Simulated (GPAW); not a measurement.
# Bands by layer and vacuum level of monolayer T-PtSe2, strain -1 %, part 3 of 3

Aim: the bands that angle-resolved photoemission would see on monolayer T-PtSe2, strain -1 %, and the vacuum level. Spin–orbit coupling is left out of the bands unless a step names it.

GPAW 26.7.0; DFT, PBEsol, PAW datasets of GPAW, plane waves, scalar-relativistic.

So far, gap on the k-mesh (eV): step 2 (relaxing the atoms) 1.64.

## 3. Bands by layer (continued)

Peaks of A(k,E) at the labelled points: for each region the eleven nearest the zero at most, each over 6 % of that point's highest, and the highest may be left out; weight and spread sum the levels within three half widths or 0.3 eV, so near peaks share levels. Peaks of the spectral function, the first 40 of 63 rows:

```tsv
point	weight on	E (eV)	A (1/eV)	weight near the peak	rms spread of levels (eV)
K	total	-5.11	3.7	3	0.157
K	total	-3.57	3.395	2	0
K	total	-2.61	2.417	2	0.138
K	total	-2.43	2.39	2	0.138
K	total	-1.03	3.288	2	0
K	total	1.77	3.21	2	0
K	top	-5.11	0.132	0.103	0.158
K	top	-3.57	0.406	0.249	0
K	top	-2.39	0.153	0.088	0.076
K	top	-1.03	0.375	0.231	0
K	top	1.79	0.464	0.29	0
K	middle	-5.11	1.233	0.971	0.154
K	middle	-3.57	1.633	0.976	0
K	middle	-2.65	1.11	0.685	0.089
K	middle	-1.03	1.426	0.875	0
K	middle	1.77	0.78	0.483	0
Γ	total	-5.29	4.808	3	0.003
Γ	total	-3.01	3.268	2	0
Γ	total	-1.29	1.893	1	0
Γ	total	-0.69	2.051	2	0.3
Γ	total	-0.01	3.391	2	0
Γ	total	3.05	3.261	2	0
Γ	total	4.63	1.907	1	0
Γ	total	5.27	2.323	3	0.215
Γ	top	-5.29	0.265	0.166	0.002
Γ	top	-1.27	0.267	0.36	0.293
Γ	top	-0.69	0.389	0.36	0.293
Γ	top	-0.01	0.224	0.118	0
Γ	top	3.05	0.307	0.184	0
Γ	top	4.61	0.501	0.285	0
Γ	top	5.27	0.416	0.473	0.208
Γ	middle	-5.29	2.46	1.537	0.003
Γ	middle	-3.01	1.978	1.227	0
Γ	middle	-1.27	0.342	0.433	0.29
Γ	middle	-0.69	0.512	0.433	0.29
Γ	middle	-0.01	0.444	0.244	0
Γ	middle	3.05	0.419	0.255	0
Γ	middle	4.63	0.23	0.114	0
Γ	middle	5.25	0.389	0.331	0.219
M	total	-6.31	1.66	1	0
```

From the valence-band maximum. Table of planar mean, electrostatic potential by z:

z (Å), planar mean, electrostatic potential (eV) and a bar from the least value:
```
      0.0        5.7 ##############################
      0.5        5.7 ##############################
      1.0        5.7 ##############################
      1.5        5.7 ##############################
      2.0        5.7 ##############################
      2.5        5.7 ##############################
      3.0        5.7 ##############################
      3.5        5.7 ##############################
      4.0        5.7 ##############################
      4.5        5.7 ##############################
      5.0        5.7 ##############################
      5.5        5.6 ##############################
      6.0        5.1 #############################
      6.5        3.1 ##########################
      7.0       -4.7 ###############
      7.5      -15.6 
      8.0       -7.7 ###########
      8.5      -12.0 #####
      9.0      -12.5 ####
      9.5       -7.5 ###########
     10.0      -15.4 
     10.5       -5.5 ##############
     11.0        2.8 ##########################
     11.5        5.0 #############################
     12.0        5.5 ##############################
     12.5        5.7 ##############################
     13.0        5.7 ##############################
     13.5        5.7 ##############################
     14.0        5.7 ##############################
     14.5        5.7 ##############################
     15.0        5.7 ##############################
     15.5        5.7 ##############################
     16.0        5.7 ##############################
     16.5        5.7 ##############################
     17.0        5.7 ##############################
```

The DOS has structure finer than the step of the table below, so its rows give means over 0.5 eV, whole bins alone (the curve runs from -15.4 to 6.77 eV). Peaks (eV: height): -12.43: 8.75, -5.03: 7.13, -3.73: 5.90, -2.33: 8.43, -1.53: 3.55, -0.33: 4.25, 2.27: 4.71.

DOS against E, zero at the valence-band maximum; means over each step:

```tsv
E (eV)	DOS (states/eV/cell)
-15.0	0
-14.5	0.0384
-14.0	0.602
-13.5	0.851
-13.0	1.32
-12.5	4.85
-12.0	0.337
-11.5	0
-11.0	0
-10.5	0
-10.0	0
-9.5	0
-9.0	0
-8.5	0
-8.0	0
-7.5	0
-7.0	0
-6.5	0.171
-6.0	1.18
-5.5	2.42
-5.0	5.23
-4.5	2.55
-4.0	3.18
-3.5	3.43
-3.0	1.64
-2.5	3.72
-2.0	2.29
-1.5	2.57
-1.0	2.57
-0.5	3.12
0.0	1.92
0.5	0.00226
1.0	0.0222
1.5	2.05
2.0	2.53
2.5	2.96
3.0	0.439
3.5	0.00128
4.0	0
4.5	0.184
5.0	1.16
5.5	1.75
6.0	2.52
6.5	3.01
```

Electrostatic potential energy averaged over the atom's compensation charge by atom:

```tsv
atom	electrostatic potential energy averaged over the atom's compensation charge (eV)
Se1	-184
Pt2	-94
Se3	-184
```

States with weight above 0.08 nearest the zero at K of the zone, within the window kept, -6.3 to 5.4 eV (levels that the program groups as degenerate share a row):

```tsv
E (eV)	weight, total	weight, top	weight, middle
-5.42	1.00	0.04	0.30
-5.09	2.00	0.07	0.67
-3.56	2.00	0.25	0.98
-2.65	1.00	0.01	0.60
-2.37	1.00	0.08	0.08
-1.02	2.00	0.23	0.88
1.78	2.00	0.29	0.48
```

States with weight above 0.08 nearest the zero at Γ of the zone, within the window kept, -6.3 to 5.4 eV (levels that the program groups as degenerate share a row):

```tsv
E (eV)	weight, total	weight, top	weight, middle
-5.28	2.00	0.02	1.10
-5.28	1.00	0.14	0.43
-3.00	2.00	0.01	1.23
-1.28	1.00	0.14	0.16
-0.69	1.00	0.22	0.27
0.00	2.00	0.12	0.24
3.04	2.00	0.18	0.26
4.62	1.00	0.28	0.12
5.25	1.00	0.18	0.21
```

States with weight above 0.08 nearest the zero at M of the zone, within the window kept, -6.3 to 5.4 eV (levels that the program groups as degenerate share a row):

```tsv
E (eV)	weight, total	weight, top	weight, middle
-4.10	1.00	0.10	0.38
-3.95	1.00	0.09	0.21
-2.42	1.00	0.00	0.83
-2.40	1.00	0.07	0.45
-2.02	1.00	0.06	0.58
-1.89	1.00	0.05	0.23
-1.50	1.00	0.18	0.24
2.46	1.00	0.16	0.30
2.77	1.00	0.10	0.12
4.73	1.00	0.17	0.29
```

The largest force component on a free atom is 0.000 eV/Å, so the atoms are at rest for these settings too.

## 4. Summary of results

```yaml
ionisation_potential: 5.70 eV
electron_affinity_kohn_sham: 4.35 eV
```

What this shows: The valence top of monolayer T-PtSe2, strain -1 % lies 5.70 eV below the vacuum and the lowest empty level 4.35 eV. The gap on the path is indirect, from a point between K and Γ to a point between Γ and M. The strain counts from the parent's lattice, not from this functional's own. Where the k-mesh misses a band edge that the path finds, ionisation potential and affinity are moved to the path's edges (step: bands). Spin–orbit coupling is left out, which matters for the heavy atoms here. The affinity uses the Kohn–Sham gap, which is too small, so the true affinity is lower and the true ionisation potential usually higher.

Measured cost of the runs behind these results (GPAW, PBEsol, PtSe2, 3 atoms, cutoff 420 eV), all on 2 MPI ranks of Intel Xeon at 2.80GHz (Skylake/Cascade Lake), shared host:

| run | k-mesh | wall time |
| --- | --- | --- |
| relaxation | 6×6×1 | 49 s |
| SCF and bands | 12×12×1 | 2.5 min |

[Logs are printed without paths, hosts, clocks, repeated set-up lines and the standing remarks that a program may print on its own settings, such as how far it seeks lower states.]

[Hosts, paths, dates, database ids (printed as entryN), source tags and the programs' standing remarks are cut or masked in the printed files.]

[Maps of the electrostatic potential energy from the unnamed code leave out the sawtooth potential of an applied field or a dipole correction, so their vacuum need not be flat; work functions include it.]
